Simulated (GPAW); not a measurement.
## Magnetic state of ScFeGe from several starts

Wanted: the moments of ScFeGe and the energy of each order that was tried.

Calculated with GPAW 26.7.0; PBE; plane waves with GPAW's PAW setups, scalar-relativistic.

**1. The structure**

It takes space group P-62m (No. 189, hexagonal). The conventional cell has a = 6.585 Å, b = 6.585 Å, c = 3.952 Å, α = 90.00°, β = 90.00°, γ = 120.00°. Nearest to Sc lie 5 Ge at 2.74 to 2.80 Å and 6 Fe at 3.06 to 3.09 Å. Nearest to Fe lie 4 Ge at 2.49 to 2.61 Å and 2 Fe at 2.62 Å and 6 Sc at 3.06 to 3.09 Å. Nearest to Ge lie 6 Fe at 2.49 Å and 3 Sc at 2.74 Å. Nearest to Ge lie 3 Fe at 2.61 Å and 6 Sc at 2.80 Å. Farther neighbours are not listed.

The cell comes from a database of computed structures and need not be the stable phase.

**2. Start 1: ferro +++**

The parallel start comes first: it fits the smallest cell, keeps the most symmetry and shows whether parallel moments form.

Contents of order1.py:

```python
import json
import numpy as np
from ase import Atoms
from ase.parallel import paropen, parprint
from gpaw import GPAW

atoms = Atoms(['Sc', 'Sc', 'Sc', 'Fe', 'Fe', 'Fe', 'Ge', 'Ge', 'Ge'],
    cell=[[6.5852008, 0.0, 0.0],
         [-3.2926004, 5.70295118, 0.0],
         [0.0, 0.0, 3.95167433]],
    scaled_positions=[[0.58396916, 0.0, 0.5],
         [0.41603084, 0.41603084, 0.5],
         [0.0, 0.58396916, 0.5],
         [0.22949099, 0.0, 0.0],
         [0.77050901, 0.77050901, 0.0],
         [0.0, 0.22949099, 0.0],
         [0.0, 0.0, 0.5],
         [0.33333333, 0.66666667, 0.0],
         [0.66666667, 0.33333333, 0.0]],
    pbc=True,
    magmoms=[0.0, 0.0, 0.0, 2.8, 2.8, 2.8, 0.0, 0.0, 0.0])
atoms.calc = GPAW(mode={'name': 'pw', 'ecut': 550},
    xc='PBE',
    kpts={'size': (8, 8, 8), 'gamma': True},
    occupations={'name': 'fermi-dirac', 'width': 0.05},
    convergence={'density': 1e-05, 'energy': 1e-05},
    maxiter=200,
    symmetry={'tolerance': 1e-4},
    txt='order1.txt')
e = atoms.get_potential_energy(force_consistent=True)
res = {'free_energy': e, 'energy_sigma0': atoms.get_potential_energy(), 'fermi_energy': atoms.calc.get_fermi_level()}
res['moments'] = atoms.get_magnetic_moments().tolist()
res['total'] = atoms.get_magnetic_moment()
parprint('site moments (muB):', np.round(res['moments'], 3))
parprint(f"total moment: {res['total']:.3f} muB")
parprint(f'free energy: {e:.6f} eV')
atoms.calc.write('order1.gpw')
with paropen('results.json', 'w') as f:
    json.dump(res, f)
```

Run with:

```bash
> OMP_NUM_THREADS=1 mpirun -n 4 gpaw python order1.py > order1.log
```

The log of the run:

```text
site moments (muB): [-0.095 -0.095 -0.095  2.093  2.093  2.093 -0.029 -0.012 -0.012]
total moment: 5.798 muB
free energy: -59.668758 eV

--- order1.txt ---
Input parameters:
  mode=PW(ecut=550),
  convergence={'density': 1e-05, 'energy': 1e-05},
  kpts=MonkhorstPack(size=(8, 8, 8), gamma=True),
  maxiter=200,
  occupations=Occupations(name='fermi-dirac', width=0.05),
  symmetry=Symmetry(tolerance=0.0001),
  xc=XC(name='PBE')

Diagonalizing LCAO Hamiltonian
Converting LCAO to pw mode

         Sc
                 Sc
            GeGe     Sc
                     Ge
           Fe   Fe

Atoms  # Å, Bohr magnetons
|   | symbol |         x |        y |        z |    initial magnetic moments |
|---|--------|-----------|----------|----------|-----------------------------|
| 0 |     Sc |  3.845554 | 0.000000 | 1.975837 | ( 0.0000,  0.0000,  0.0000) |
| 1 |     Sc |  1.369823 | 2.372604 | 1.975837 | ( 0.0000,  0.0000,  0.0000) |
| 2 |     Sc | -1.922777 | 3.330348 | 1.975837 | ( 0.0000,  0.0000,  0.0000) |
| 3 |     Fe |  1.511244 | 0.000000 | 0.000000 | ( 0.0000,  0.0000,  2.8000) |
| 4 |     Fe |  2.536978 | 4.394175 | 0.000000 | ( 0.0000,  0.0000,  2.8000) |
| 5 |     Fe | -0.755622 | 1.308776 | 0.000000 | ( 0.0000,  0.0000,  2.8000) |
| 6 |     Ge |  0.000000 | 0.000000 | 1.975837 | ( 0.0000,  0.0000,  0.0000) |
| 7 |     Ge | -0.000000 | 3.801967 | 0.000000 | ( 0.0000,  0.0000,  0.0000) |
| 8 |     Ge |  3.292600 | 1.900984 | 0.000000 | ( 0.0000,  0.0000,  0.0000) |

Unit cell  # Å
| periodic |         x |        y |        z |  lengths |     angles |
|----------|-----------|----------|----------|----------|------------|
|      yes |  6.585201 | 0.000000 | 0.000000 | 6.585201 |  90.000000 |
|      yes | -3.292600 | 5.702951 | 0.000000 | 6.585201 |  90.000000 |
|      yes |  0.000000 | 0.000000 | 3.951674 | 3.951674 | 120.000000 |

Number of symmetries: 12

BZ-sampling:
  Number of BZ points: 512
  Number of IBZ points: 50

  Monkhorst-Pack size: [8, 8, 8]
  Monkhorst-Pack shift: [0.0625, 0.0625, 0.0625]

K-points  # in reciprocal-cell coordinates
|     |                                coordinates |     weight |
|-----|--------------------------------------------|------------|
|   0 | (  0.00000000,   0.00000000,   0.00000000) | 0.00195312 |
|   1 | (  0.00000000,   0.00000000,   0.12500000) | 0.00390625 |
|   2 | (  0.00000000,   0.00000000,   0.25000000) | 0.00390625 |
|   3 | (  0.00000000,   0.00000000,   0.37500000) | 0.00390625 |
|   4 | (  0.00000000,   0.00000000,   0.50000000) | 0.00195312 |
|   5 | (  0.12500000,   0.00000000,   0.00000000) | 0.01171875 |
|   6 | (  0.12500000,   0.00000000,   0.12500000) | 0.02343750 |
|   7 | (  0.12500000,   0.00000000,   0.25000000) | 0.02343750 |
|   8 | (  0.12500000,   0.00000000,   0.37500000) | 0.02343750 |
|   9 | (  0.12500000,   0.00000000,   0.50000000) | 0.01171875 |
| ... |                                            |            |
|  49 | (  0.50000000,   0.50000000,   0.50000000) | 0.00585938 |

Plane wave coefficients: 4374
Cutoff: 550.0 eV

Spin-components: 2 (collinear spins)
Bands:           51
Projectors:      51
Spin-degeneracy: 1
Datatype:        complex128

Parallelization:
  kpt:    4
  domain: 1
  band:   1

Density:
  Valence electrons: 69.0
  Components: 2
  Grid points: [36 36 24]
  Charge: 0.0  # |e|

Potential:
  Grid points: [36 36 24]

species:
  Sc:
    name:    Scandium
    Z:       21.0
    valence: 11
    core:    10
    charge:  0.0  # [|e|]
    compensation charges:
      type: gauss
      rc: 0.39  # [Å]
      lmax: 2
    cutoffs:
      filter: 2.14  # [Å]
      core: 1.08  # [Å]
    projectors
    | kind |    occ | energy [eV] | rcut [Å] |
    |------|--------|-------------|----------|
    |   3s |  2.000 |     -55.031 |    1.228 |
    |   4s |  2.000 |      -4.183 |    1.228 |
    |   3p |  6.000 |     -33.625 |    1.281 |
    |   4p |  0.000 |      -1.467 |    1.281 |
    |   3d |  1.000 |      -3.233 |    1.196 |
    |    d |        |      23.979 |    1.196 |

    Using partial waves for Sc as LCAO basis

  Fe:
    name:    Iron
    Z:       26.0
    valence: 8
    core:    18
    charge:  0.0  # [|e|]
    compensation charges:
      type: gauss
      rc: 0.33  # [Å]
      lmax: 2
    cutoffs:
      filter: 2.06  # [Å]
      core: 2.67  # [Å]
    projectors
    | kind |    occ | energy [eV] | rcut [Å] |
    |------|--------|-------------|----------|
    |   4s |  2.000 |      -5.291 |    1.164 |
    |   4p |  0.000 |      -1.326 |    1.058 |
    |   3d |  6.000 |      -7.505 |    1.058 |
    |    s |        |      21.920 |    1.164 |
    |    p |        |      25.885 |    1.058 |
    |    d |        |      19.706 |    1.058 |

    Using partial waves for Fe as LCAO basis

  Ge:
    name:    Germanium
    Z:       32.0
    valence: 4
    core:    28
    charge:  0.0  # [|e|]
    compensation charges:
      type: gauss
      rc: 0.32  # [Å]
      lmax: 2
    cutoffs:
      filter: 1.77  # [Å]
      core: 3.42  # [Å]
    projectors
    | kind |    occ | energy [eV] | rcut [Å] |
    |------|--------|-------------|----------|
    |   4s |  2.000 |     -11.726 |    1.005 |
    |   4p |  2.000 |      -3.896 |    1.005 |
    |    s |        |      15.485 |    1.005 |
    |    p |        |      23.315 |    1.005 |
    |    d |        |       0.000 |    1.005 |

    Using partial waves for Ge as LCAO basis

Reference energy: -337517.926719  # eV

eigensolver:
  PPCG
  Converge bands: occupied
  niter=2

density mixing:
  MSR1-Mixer
  Pratt-step length: 0.05
  Maximum mixing coefficient: 0.75
  Old densities: 10
  SVD Regularization: 0.005
  Good broyden scale: 1.0
  Trust region scale: 1.0
  Backstep threshold: 4.0
  History deletion threshold: 6.0
  Fourier metric: weight=20.0, sigma=0.015

occupation numbers:
  Fermi-Dirac:
    width: 0.0500  # eV

poisson solver:
  ecut: 4400.0  # eV

xc functional:
  name: PBE with 2 nearest neighbor stencil

convergence criteria:
- Maximum integral of absolute [dens]ity change: 1e-05 electrons / valence electron
- Maximum [total energy] change in last 3 cyles: 1e-05 eV / valence electron
- Maximum integral of absolute [eigenst]ate change: 4e-08 eV^2 / valence electron
maximum number of iterations: 200

SCF iterations
|iter     |      energy | eigst |  dens |  magmom |
|---------|-------------|-------|-------|---------|
|iter:   1|       0s |  -60.436303 | +0.74 |       |  +8.4256|
|iter:   2|       9s |  -59.844597 | -0.27 | -0.94 |  +8.2895|
|iter:   3|      18s |  -59.581308 | -1.05 | -1.10 |  +8.0668|
|iter:   4|      27s |  -59.473496 | -0.95 | -1.22 |  +7.6117|
|iter:   5|      36s |  -59.540952 | -1.29 | -1.40 |  +7.2361|
|iter:   6|      46s |  -59.605881 | -1.74 | -1.55 |  +6.6271|
|iter:   7|      55s |  -59.621440 | -2.28 | -1.96 |  +6.3263|
|iter:   8|      64s |  -59.626053 | -2.62 | -2.24 |  +6.0767|
|iter:   9|      73s |  -59.628678 | -2.78 | -2.62 |  +5.8327|
|iter:  10|      82s |  -59.628885 | -3.11 | -2.71 |  +5.7809|
|iter:  11|      91s |  -59.628869c| -3.50 | -2.94 |  +5.7900|
|iter:  12|     100s |  -59.628957c| -3.94 | -3.22 |  +5.7967|
|iter:  13|     109s |  -59.628957c| -4.19 | -3.60 |  +5.7990|
|iter:  14|     118s |  -59.628956c| -4.51 | -3.91 |  +5.8002|
|iter:  15|     127s |  -59.628957c| -4.75 | -4.42 |  +5.7994|
|iter:  16|     137s |  -59.628959c| -5.00 | -4.59 |  +5.7988|
|iter:  17|     146s |  -59.628961c| -5.20 | -4.95 |  +5.7984|
|iter:  18|     154s |  -59.628962c| -5.43 | -5.55c|  +5.7983|
|iter:  19|     162s |  -59.628962c| -5.60 | -5.58c|  +5.7982|
|iter:  20|     170s |  -59.628963c| -5.81 | -5.67c|  +5.7982|
|iter:  21|     177s |  -59.628963c| -5.97 | -5.64c|  +5.7981|
|iter:  22|     184s |  -59.628963c| -6.18 | -5.72c|  +5.7981|
|iter:  23|     191s |  -59.628963c| -6.38 | -6.08c|  +5.7981|
|iter:  24|     198s |  -59.628963c| -6.60 | -6.52c|  +5.7981|
|iter:  25|     205s |  -59.628963c| -6.78 | -6.66c|  +5.7981|
|iter:  26|     211s |  -59.628963c| -7.00 | -6.59c|  +5.7981|
|iter:  27|     217s |  -59.628963c| -7.20 | -6.74c|  +5.7981|
|iter:  28|     223s |  -59.628963c| -7.42c| -6.76c|  +5.7981|

Converged in 28 steps
Energy contributions relative to reference atoms: (reference = -337517.926719)

Energy contributions:
  Kinetic:          62.493696
  Coulomb:         -54.326276
  Zero:              0.598228
  External:          0.000000
  Xc:              -68.354817
  Entropy:          -0.079589
  Spinorbit:         0.000000
  ----------------------------
  Free energy:     -59.668758
  Extrapolated:    -59.628963

dipole moment: (-27.540971, -47.702361, -54.620306)  # |e|*Ang

Total magnetic moment: (0.000000, 0.000000, 5.798092)

Local magnetic moments
|        x |        y |         z |
|----------|----------|-----------|
| 0.000000 | 0.000000 | -0.095218 |  # Sc   0
| 0.000000 | 0.000000 | -0.095218 |  # Sc   1
| 0.000000 | 0.000000 | -0.095218 |  # Sc   2
| 0.000000 | 0.000000 |  2.092725 |  # Fe   3
| 0.000000 | 0.000000 |  2.092725 |  # Fe   4
| 0.000000 | 0.000000 |  2.092725 |  # Fe   5
| 0.000000 | 0.000000 | -0.029379 |  # Ge   6
| 0.000000 | 0.000000 | -0.012122 |  # Ge   7
| 0.000000 | 0.000000 | -0.012122 |  # Ge   8

Fermi level: 8.237
Eigenvalues  # (at kpt = [0.000, 0.000, 0.000])
| band index |      eig [eV] | occ [0-1] |      eig [eV] | occ [0-1] |
|------------|---------------|-----------|---------------|-----------|
|          0 |       -41.050 |     1.000 |       -41.139 |     1.000 |
|        ... |               |           |               |           |
|         26 |         5.912 |     1.000 |         7.433 |     1.000 |
|         27 |         5.935 |     1.000 |         7.482 |     1.000 |
|         28 |         5.935 |     1.000 |         7.482 |     1.000 |
|         29 |         6.374 |     1.000 |         7.876 |     0.999 |
|         30 |         6.374 |     1.000 |         8.104 |     0.934 |
|         31 |         6.808 |     1.000 |         8.104 |     0.934 |
|         32 |         6.808 |     1.000 |         8.346 |     0.100 |
|         33 |         7.483 |     1.000 |         8.347 |     0.100 |
|         34 |         7.787 |     1.000 |         9.019 |     0.000 |
|         35 |         7.808 |     1.000 |         9.163 |     0.000 |
|         36 |         8.373 |     0.062 |         9.292 |     0.000 |
|         37 |         8.992 |     0.000 |         9.373 |     0.000 |
|         38 |         8.992 |     0.000 |         9.373 |     0.000 |
|         39 |         9.508 |     0.000 |         9.919 |     0.000 |
|         40 |         9.508 |     0.000 |         9.919 |     0.000 |
|         41 |         9.641 |     0.000 |        10.094 |     0.000 |
|        ... |               |           |               |           |
|         50 |        11.854 |     0.000 |        12.122 |     0.000 |

No gap
No difference between direct/indirect transitions
```

It took 4 min on 4 MPI ranks of Arm Neoverse V2, shared host; peak memory 1.4 GiB; 16 min of CPU time.

Spin moment in the augmentation sphere by atom:

| atom | spin moment in the augmentation sphere (μB) |
| --- | --- |
| Sc1 | -0.10 |
| Sc2 | -0.10 |
| Sc3 | -0.10 |
| Fe4 | 2.09 |
| Fe5 | 2.09 |
| Fe6 | 2.09 |
| Ge7 | -0.03 |
| Ge8 | -0.01 |
| Ge9 | -0.01 |

Numbers from this step:

| Item | Value |
| --- | --- |
| magnetization | 5.798 μB |
| final state | ferromagnetic |

After 28 cycles the largest moment stands at 2.09 μB.

(Part 1 of 2 ends here.)

[Logs and program files are shortened in this print: banners, set-up blocks, solver, clock and traceback lines can be left out without a mark of their own.]

[Logs are printed without paths, hosts, clocks, repeated set-up lines and the standing remarks that a program may print on its own settings, such as how far it seeks lower states.]

[Hosts, paths, dates, database ids (printed as entryN), source tags and the programs' standing remarks are cut or masked in the printed files.]

[Where a cell is said to come from a database of computed structures, the database is the Materials Project.]
